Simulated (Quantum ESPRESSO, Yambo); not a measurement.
# Quasiparticle gap of SnS2 (Berndtite-2T) in Yambo, part 2 of 3

Aim: the G0W0 gap of SnS2 (Berndtite-2T) on PBE, step by step.

Quantum ESPRESSO 7.5 and Yambo 5.3.0; PBE and many-body steps on it, plane waves. Known limits of the many-body steps: not at the basis limit; no spin-orbit coupling.

So far. Step 2 (Ground state): The gap is indirect, with the least direct gap 0.49 eV higher. Step 3 (Bands along the symmetry lines): The gap is 1.418 eV, −0.043 eV from the run before at this level.

The database entry behind the starting cell differs from later determinations by our own check (c about 0.5 % short), so it need not match the best structure at ambient conditions.

**4. Empty states on the mesh, 6×6×4 mesh, 217 bands**

Level of this step: DFT, PBE, plane waves, norm-conserving pseudopotentials (Quantum ESPRESSO).

The sums over transitions need many empty states on a uniform mesh; this step solves for them.

Contents of pw.in:

```
&control
  calculation = 'nscf'
  prefix = 'x'
  outdir = 'o'
  pseudo_dir = 'pseudo'
/
&system
  ibrav = 0
  nat = 3
  ntyp = 2
  ecutwfc = 84.0
  nbnd = 217
  force_symmorphic = .true.
/
&electrons
  conv_thr = 1e-9
  electron_maxstep = 80
  diago_full_acc = .true.
  diago_thr_init = 5e-6
/
ATOMIC_SPECIES
  Sn 118.71 Sn.upf
  S 32.06 S.upf
CELL_PARAMETERS angstrom
  3.6390000000 -0.0000000000 0.0000000000
  -1.8195000000 3.1514664444 0.0000000000
  0.0000000000 0.0000000000 5.8680000000
ATOMIC_POSITIONS crystal
  Sn 0.0000000000 0.0000000000 0.0000000000
  S 0.3333333333 0.6666666667 0.2500000000
  S 0.6666666667 0.3333333333 0.7500000000
K_POINTS automatic
  6 6 4 0 0 0
```

Started as:

```
OMP_NUM_THREADS=1 mpirun -n 8 pw.x -nk 4 -in pw.in > pw.out
```

The program printed:

```text
[banner, memory and clock lines left out]
Program PWSCF v.7.5 starts

     Atomic positions and unit cell read from directory:
     o/x.save/

     Message from routine setup:
     using ibrav=0 with symmetry is DISCOURAGED, use correct ibrav instead

     bravais-lattice index     =            0
     lattice parameter (alat)  =       6.8767  a.u.
     unit-cell volume          =     454.1313 (a.u.)^3
     number of atoms/cell      =            3
     number of atomic types    =            2
     number of electrons       =        34.00
     number of Kohn-Sham states=          217
     kinetic-energy cutoff     =      84.0000  Ry
     charge density cutoff     =     336.0000  Ry
     Exchange-correlation= PBE
                           (   1   4   3   4   0   0   0)

     celldm(1)=   6.876713  celldm(2)=   0.000000  celldm(3)=   0.000000
     celldm(4)=   0.000000  celldm(5)=   0.000000  celldm(6)=   0.000000

     crystal axes: (cart. coord. in units of alat)
               a(1) = (   1.000000  -0.000000   0.000000 )
               a(2) = (  -0.500000   0.866025   0.000000 )
               a(3) = (   0.000000   0.000000   1.612531 )

     reciprocal axes: (cart. coord. in units 2 pi/alat)
               b(1) = (  1.000000  0.577350 -0.000000 )
               b(2) = (  0.000000  1.154701 -0.000000 )
               b(3) = ( -0.000000 -0.000000  0.620143 )
     Pseudo is Norm-conserving + core correction, Zval = 22.0
     Generated using ONCVPSP code by D. R. Hamann
     Using radial grid of 1628 points,  6 beta functions with:
     Pseudo is Norm-conserving + core correction, Zval =  6.0
     Generated using ONCVPSP code by D. R. Hamann
     Using radial grid of 1146 points,  6 beta functions with:
     Sn               22.00   118.71000     Sn( 1.00)
     S                 6.00    32.06000     S ( 1.00)

     12 Sym. Ops., with inversion, found

   Cartesian axes

     site n.     atom                  positions (alat units)
         1        Sn     tau(   1) = (   0.0000000   0.0000000   0.0000000  )
         2        S      tau(   2) = (  -0.0000000   0.5773503   0.4031327  )
         3        S      tau(   3) = (   0.5000000   0.2886751   1.2093982  )

     number of k points=    24
                       cart. coord. in units 2pi/alat
        k(    1) = (   0.0000000   0.0000000   0.0000000), wk =   0.0138889
        k(    2) = (   0.0000000   0.0000000   0.1550358), wk =   0.0277778
        k(    3) = (   0.0000000   0.0000000  -0.3100716), wk =   0.0138889
[...]
[... 12 further rows ...]
        k(   23) = (   0.0000000   0.3849002  -0.1550358), wk =   0.0833333
        k(   24) = (  -0.1666667   0.4811252  -0.1550358), wk =   0.1666667

     Dense  grid:    47183 G-vectors     FFT dimensions: (  45,  45,  72)

     The potential is recalculated from file :
     o/x.save/charge-density

     Starting wfcs are   21 randomized atomic wfcs +  196 random wfcs

     Band Structure Calculation

     End of band structure calculation

          k = 0.0000 0.0000 0.0000 (  5871 PWs)   bands (ev):

  -121.3886 -77.1682 -77.1682 -77.1628 -13.4125 -13.4125 -13.3696 -13.3415
   -13.3415  -6.3032  -4.2119   1.9085   6.9238   6.9238   7.1953   7.1953
     7.5815   9.5483  11.2364  13.0167  13.0167  16.4765  17.0501  17.0501
[...]
[... 16 further rows ...]
[...]
118.8158

          k = 0.0000 0.0000 0.1550 (  5864 PWs)   bands (ev):

[...]
[... 16 further rows ...]
[...]
117.9010

          k = 0.0000 0.0000-0.3101 (  5900 PWs)   bands (ev):

[...]
52.2353  52.3344  52.3344  54.1516  54.1516  54.4842  55.1352  55.9137
     [... 16 further rows ...]
   114.7738 114.7738 114.8073 115.1768 115.1768 115.2605 115.7952 116.0633
   117.0809

          k = 0.0000 0.1925 0.0000 (  5881 PWs)   bands (ev):

     [... further k-points ...]

     highest occupied, lowest unoccupied level (ev):     7.5815    9.0421

     XML data file, pseudopotentials, collected wavefunctions
```

The job ended after 40 s (8 MPI ranks of AMD EPYC 7R43, shared host; peak memory 0.93 GiB).

This step gave:

* gap: 1.461 eV
* k of the valence top: 0, 0, 0
* k of the conduction bottom: 0, -0.5, 0.25
* least direct gap: 1.946 eV
* k points computed: 24
* lowest point of the top converged band, above the valence top: 109.4994 eV

On this mesh the gap is 1.461 eV.

**5. Conversion and set-up**

This step: Yambo 5.3.0; conversion and set-up on PBE, plane waves, norm-conserving pseudopotentials.

The states are converted to the many-body program's format and the q mesh is built.

Started as:

```
(cd o/x.save; p2y > p2y.log; mv SAVE ../..); yambo > setup.log
```

The program printed:

```text
 Yambo, version 5.3.0

 [02] CORE Variables Setup
 =========================

  [02.01] Unit cells
  ==================

  Cell kind             :  HCP
  Atoms in the cell     :  Sn  S
  number of Sn atoms    :  1
  number of S  atoms    :  2

  List of atomic masses
  Mass of Sn    :  118.7100
  Mass of S     :  32.06000

  List of atomic coordinates    : [cc]
  Sn1       :  0.000000  0.000000  0.000000  order 1
  S1       : -0.34384E-09   3.9703       2.7722      order 2
  S2       :  3.438357  1.985136  8.316685  order 3

  Alat factors          :   6.87671   5.95541  11.08891 [a.u.]
  Direct lattice volume :  454.1313 [a.u.]
  Direct lattice vectors:  A[ 1 ]  A[ 2 ]  A[ 3 ]
   A[ 1 ]:  1.000000 -0.000000  0.000000  [iru]
   6.876713 -0.000000  0.000000  [cc]
   A[ 2 ]: -0.500000  1.000000  0.000000  [iru]
  -3.438357  5.955408  0.000000  [cc]
   A[ 3 ]:  0.000000  0.000000  1.000000  [iru]
    0.00000   0.00000  11.08891  [cc]

  Recip. lattice volume :  0.546208 [a.u.]
  Recip. lattice vectors:  B[ 1 ]  B[ 2 ]  B[ 3 ]
   B[ 1 ]:  1.000000  0.500000  0.000000  [iku]
   0.913690  0.527519 -0.000000  [cc]
   B[ 2 ]:  0.000000  1.000000  0.000000  [iku]
   0.000000  1.055039 -0.000000  [cc]
   B[ 3 ]:  0.000000  0.000000  1.000000  [iku]
  -0.000000 -0.000000  0.566619  [cc]

  [02.02] Symmetries
  ==================

  Inversion symmetry    : yes
  Spatial inversion     : yes
  Inversion index       :   7
  K-space Time-reversal : no
  Magnetic symmetries   : no
  Group table correct   : yes
  Symmetries units      :  [cc]

   [S  1]:   1.0000       0.0000       0.0000     -0.73523E-16   1.0000       0.0000       0.0000       0.0000       1.0000
   [S  2]:   1.0000       0.0000       0.0000     -0.22266E-15  -1.0000       0.0000       0.0000       0.0000      -1.0000
   [S  3]: -0.500000  0.866025  0.000000 -0.866025 -0.500000  0.000000  0.000000  0.000000  1.000000
[...]
[S 11]:  0.500000  0.866025  0.000000  0.866025 -0.500000  0.000000  0.000000  0.000000  1.000000
   [S 12]:  0.500000 -0.866025  0.000000 -0.866025 -0.500000  0.000000  0.000000  0.000000  1.000000

  [02.03] Reciprocal space
  ========================

  nG shells         :  2174
  nG charge         :   47183
  nG WFs            :   7293
  nC WFs            :   5934
  G-vecs. in first 80 shells:  [ Number ]
     1    3    9   11   23   35   37   43   55
    67   73   85   97   99  111  123  135  147
   159  161  185  197  221  233  245  251  263
[...]
941   965   977   989  1001  1013  1015  1039
  ...
  Shell energy in first 80 shells:  [ mHa ]
[...]
9546.96      9674.89      9803.64      10092.1      10273.8      10349.6      10574.5      10691.8      10735.0
    10788.0      10830.4      11216.6      11248.4      11473.3      11687.6      11761.8      11848.1      11943.5
[...]
K [14]         [rlu]:  0.166667  0.166667  0.250000
         WF components:   5892
  [... 9 further k-points ...]
  K [24]         [rlu]: -0.166667  0.500000 -0.250000
         WF components:   5917

  [02.05] Energies & Occupations
  ==============================

  [X] === General ===
  [X] Electronic Temperature                        :  0.000000  0.000000 [eV K]
  [X] Bosonic    Temperature                        :  0.000000  0.000000 [eV K]
  [X] Finite Temperature mode                       : no
  [X] El. density                                   :  0.50524E+24 [cm-3]
  [X] Fermi Level                                   :  7.581525 [eV]

  [X] === Gaps and Widths ===
  [X] Conduction Band Min                           :  1.460547 [eV]
  [X] Valence Band Max                              :  0.000000 [eV]
  [X] Filled Bands                                  :  17
  [X] Empty Bands                                   :   18  217
  [X] Direct Gap                                    :  1.945998 [eV]
  [X] Direct Gap localized at k                     :  11
  [X] Indirect Gap                                  :  1.460547 [eV]
  [X] Indirect Gap between kpts                     :   1  11
  [X] Last valence band width                       :  1.432691 [eV]
  [X] 1st conduction band width                     :  1.663301 [eV]

  E @ K [ 1]:  [eV]
  -128.9701  -84.7497  -84.7497  -84.7443  -20.9940  -20.9940  -20.9511  -20.9231
[...]
occ @ K [ 1]
[...]
E @ K [ 2]:  [eV]
[...]
occ @ K [ 2]
[...]
E @ K [ 3]:  [eV]
[...]
occ @ K [ 3]
[...]
E @ K [ 8]:  [eV]
[...]
occ @ K [ 8]
[...]
E @ K [ 9]:  [eV]
[...]
occ @ K [ 9]
[...]
E @ K [10]:  [eV]
[...]
occ @ K [10]
[...]
E @ K [11]:  [eV]
[...]
occ @ K [11]
[...]
E @ K [12]:  [eV]
[...]
occ @ K [12]
[...]
E @ K [13]:  [eV]
[...]
occ @ K [13]
[...]
E @ K [14]:  [eV]
[...]
occ @ K [14]
[...]
[... 9 further k-points ...]
  E @ K [24]:  [eV]
[...]
occ @ K [24]
[...]
0.000000  0.000000  0.000000  0.000000  0.000000  0.000000  0.000000  0.000000
   0.000000  0.000000  0.000000  0.000000  0.000000  0.000000  0.000000  0.000000

 [03] Transferred momenta grid and indexing
 ==========================================

 IBZ Q-points                                      :  24
 BZ  Q-points                                      :  144

 K/Q-points units:
 rlu = crystal or reduced units; cc = cartesian coordinates; iku = interal k-units

 Q [ 1]         [rlu]:  0.000000  0.000000  0.000000
 Q [ 2]         [rlu]:  0.000000  0.000000  0.250000
 Q [ 3]         [rlu]:  0.000000  0.000000 -0.500000
[...]
Q [ 8]         [rlu]: -0.28299E-16  0.33333      0.25000
 Q [ 9]         [rlu]: -0.28299E-16  0.33333     -0.50000
 Q [10]         [rlu]:  0.42449E-16 -0.50000       0.0000
     [... 12 further rows ...]
 Q [23]         [rlu]: -0.28299E-16  0.33333     -0.25000
 Q [24]         [rlu]: -0.166667  0.500000 -0.250000

  [03.01] X indexes
  =================

   [03.01.01] Sigma indexes
   ========================

 [06] Game Over & Game summary
```

[end of part 2 of 3]

[Paths, hosts, dates, memory and timing lines, banners, echoed tables and standing remarks are left out of the program output.]

[Logs are printed without paths, hosts, clocks, repeated set-up lines and the standing remarks that a program may print on its own settings, such as how far it seeks lower states.]

[Runs of the session that timed out or met a known fault of the program may be left out.]

[Hosts, paths, dates, database ids (printed as entryN), source tags and the programs' standing remarks are cut or masked in the printed files.]
